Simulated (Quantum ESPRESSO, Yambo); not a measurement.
# Mg2Si (Fm-3m): G0W0 in Yambo against the bands, part 2 of 2

Aim: move the bands of a G0W0 run on Mg2Si (Fm-3m) over a wide range.

Yambo 5.3.0; PBE and many-body steps on it, plane waves. Known limits of the many-body steps: not at the basis limit; coarse k mesh.

So far. Step 4 (116 bands): Against the run before, the gap moves by +0.077 eV.

## 5. 203 bands

Level of this step: G0W0 on PBE, plane waves, norm-conserving pseudopotentials (Yambo).

Input file gw4.in:

```
HF_and_locXC
gw0
dyson
ppa
em1d
rim_cut
RandQpts= 1000000
RandGvec= 1 RL
EXXRLvcs= 76 Ry
VXCRLvcs= 304 Ry
Chimod= "HARTREE"
% BndsRnXp
 1 | 203 |
%
NGsBlkXp= 12 Ry
% LongDrXp
 1 | 1 | 1 |
%
% GbndRnge
 1 | 203 |
%
DysSolver= "n"
ExtendOut
PPAPntXp= 27.21138 eV
% QPkrange
 1 | 1 | 11 | 14 |
 7 | 7 | 11 | 14 |
%
```

On the command line:

```
> OMP_NUM_THREADS=1 mpirun -n 4 yambo -F gw4.in -J gw4 -C gw4 > gw4.log
```

Log:

```text
 Yambo, version 5.3.0

 [02] CORE Variables Setup
 =========================

  [... cell, symmetries and grids as in the set-up ...]

  [02.05] Energies & Occupations
  ==============================

  [X] === General ===
  [X] Electronic Temperature                        :  0.000000  0.000000 [eV K]
  [X] Bosonic    Temperature                        :  0.000000  0.000000 [eV K]
  [X] Finite Temperature mode                       : no
  [X] El. density                                   :  0.37493E+24 [cm-3]
[...]
QP @ state[ 1 ] b range                          :  11  14
   QP @ state[ 2 ] K range                          :   7   7
   QP @ state[ 2 ] b range                          :  11  14
   GF energies kind                                 : Perdew, Burke & Ernzerhof(X)+Perdew, Burke & Ernzerhof(C)
   GF WF`s kind                                     : Perdew, Burke & Ernzerhof(X)+Perdew, Burke & Ernzerhof(C)
   Xs energies kind                                 : Perdew, Burke & Ernzerhof(X)+Perdew, Burke & Ernzerhof(C)
   Xs WF`s kind                                     : Perdew, Burke & Ernzerhof(X)+Perdew, Burke & Ernzerhof(C)

 [11] Game Over & Game summary
```

Numbers from this step:

```yaml
g0w0_gap_on_the_points_computed: 0.6581 eV
starting_gap_on_the_mesh: 0.2027 eV
k_of_the_valence_top: 0, 0, 0
k_of_the_conduction_bottom: 0, -0.5, -0.5
least_direct_g0w0_gap_on_the_computed_points: 2.362 eV
```

Against the run before, the gap moves by +0.037 eV.

## 6. 306 bands

gw5.in, as its differences from gw4.in of step 5:

```diff
@@ -12,3 +12,3 @@
 % BndsRnXp
- 1 | 203 |
+ 1 | 306 |
 %
@@ -19,3 +19,3 @@
 % GbndRnge
- 1 | 203 |
+ 1 | 306 |
 %
```

On the command line:

```
> OMP_NUM_THREADS=1 mpirun -n 4 yambo -F gw5.in -J gw5 -C gw5 > gw5.log
```

Log:

```text
 Yambo, version 5.3.0

 [02] CORE Variables Setup
 =========================

  [... cell, symmetries and grids as in the set-up ...]

  [02.05] Energies & Occupations
  ==============================

  [X] === General ===
  [X] Electronic Temperature                        :  0.000000  0.000000 [eV K]
  [X] Bosonic    Temperature                        :  0.000000  0.000000 [eV K]
  [X] Finite Temperature mode                       : no
  [X] El. density                                   :  0.37493E+24 [cm-3]
[...]
QP @ state[ 1 ] b range                          :  11  14
   QP @ state[ 2 ] K range                          :   7   7
   QP @ state[ 2 ] b range                          :  11  14
   GF energies kind                                 : Perdew, Burke & Ernzerhof(X)+Perdew, Burke & Ernzerhof(C)
   GF WF`s kind                                     : Perdew, Burke & Ernzerhof(X)+Perdew, Burke & Ernzerhof(C)
   Xs energies kind                                 : Perdew, Burke & Ernzerhof(X)+Perdew, Burke & Ernzerhof(C)
   Xs WF`s kind                                     : Perdew, Burke & Ernzerhof(X)+Perdew, Burke & Ernzerhof(C)

 [11] Game Over & Game summary
```

This step gave:

```yaml
g0w0_gap_on_the_points_computed: 0.6692 eV
starting_gap_on_the_mesh: 0.2027 eV
k_of_the_valence_top: 0, 0, 0
k_of_the_conduction_bottom: 0, -0.5, -0.5
least_direct_g0w0_gap_on_the_computed_points: 2.361 eV
```

Against the run before, the gap moves by +0.011 eV.

## 7. 423 bands

gw6.in, as its differences from gw5.in of step 6:

```diff
@@ -12,3 +12,3 @@
 % BndsRnXp
- 1 | 306 |
+ 1 | 423 |
 %
@@ -19,3 +19,3 @@
 % GbndRnge
- 1 | 306 |
+ 1 | 423 |
 %
```

On the command line:

```
> OMP_NUM_THREADS=1 mpirun -n 4 yambo -F gw6.in -J gw6 -C gw6 > gw6.log
```

Log:

```text
 Yambo, version 5.3.0

 [02] CORE Variables Setup
 =========================

  [... cell, symmetries and grids as in the set-up ...]

  [02.05] Energies & Occupations
  ==============================

  [X] === General ===
  [X] Electronic Temperature                        :  0.000000  0.000000 [eV K]
  [X] Bosonic    Temperature                        :  0.000000  0.000000 [eV K]
  [X] Finite Temperature mode                       : no
  [X] El. density                                   :  0.37493E+24 [cm-3]
[...]
QP @ state[ 1 ] b range                          :  11  14
   QP @ state[ 2 ] K range                          :   7   7
   QP @ state[ 2 ] b range                          :  11  14
   GF energies kind                                 : Perdew, Burke & Ernzerhof(X)+Perdew, Burke & Ernzerhof(C)
   GF WF`s kind                                     : Perdew, Burke & Ernzerhof(X)+Perdew, Burke & Ernzerhof(C)
   Xs energies kind                                 : Perdew, Burke & Ernzerhof(X)+Perdew, Burke & Ernzerhof(C)
   Xs WF`s kind                                     : Perdew, Burke & Ernzerhof(X)+Perdew, Burke & Ernzerhof(C)

 [11] Game Over & Game summary
```

This step gave:

- G0W0 gap on the points computed: 0.6749 eV
- starting gap on the mesh: 0.2027 eV
- k of the valence top: 0, 0, 0
- k of the conduction bottom: 0, -0.5, -0.5
- least direct G0W0 gap on the computed points: 2.361 eV

Against the run before, the gap moves by +0.006 eV.

## 8. The runs together

| run | mesh | bands | screening cutoff (eV) | DFT gap (eV) | gap on the mesh (eV) | direct (eV) |
| --- | --- | --- | --- | --- | --- | --- |
| 35 bands | 4×4×4 | 35 | 163.3 | 0.203 | 0.464 | 2.311 |
| 63 bands | 4×4×4 | 63 | 163.3 | 0.203 | 0.544 | 2.339 |
| 116 bands | 4×4×4 | 116 | 163.3 | 0.203 | 0.621 | 2.354 |
| 203 bands | 4×4×4 | 203 | 163.3 | 0.203 | 0.658 | 2.362 |
| 306 bands | 4×4×4 | 306 | 163.3 | 0.203 | 0.669 | 2.361 |
| 423 bands | 4×4×4 | 423 | 163.3 | 0.203 | 0.675 | 2.361 |

## 9. Summary of results

- 35 bands: 0.464 eV
- 63 bands: 0.544 eV
- 116 bands: 0.621 eV
- 203 bands: 0.658 eV
- 306 bands: 0.669 eV
- 423 bands: 0.675 eV
- known limits: not at the basis limit; coarse k mesh

**Reading.** The setting moved: bands. From 35 bands to 423 bands the gap moves by +0.21 eV. It holds to 0.03 eV from 203 bands on. Bands and screening cutoff are coupled, so a series along one setting does not show full convergence. Bands and cutoff are finite, so the gap is not at the basis limit. The miss can reach some tenths of an eV and take either sign; the mesh is an error of its own. In the G0W0 runs levels were corrected at 2 k points alone, so a gap called «on the mesh» is the least over those, and an edge elsewhere would be missed. The 4×4×4 mesh is coarse for this cell, which bears on the long-range parts of exchange and screening.

[Paths, hosts, dates, memory and timing lines, banners, echoed tables and standing remarks are left out of the program output.]

[Logs are printed without paths, hosts, clocks, repeated set-up lines and the standing remarks that a program may print on its own settings, such as how far it seeks lower states.]

[Runs of the session that timed out or met a known fault of the program may be left out.]

[Hosts, paths, dates, database ids (printed as entryN), source tags and the programs' standing remarks are cut or masked in the printed files.]

[This study's Quantum ESPRESSO runs used version 7.5.]
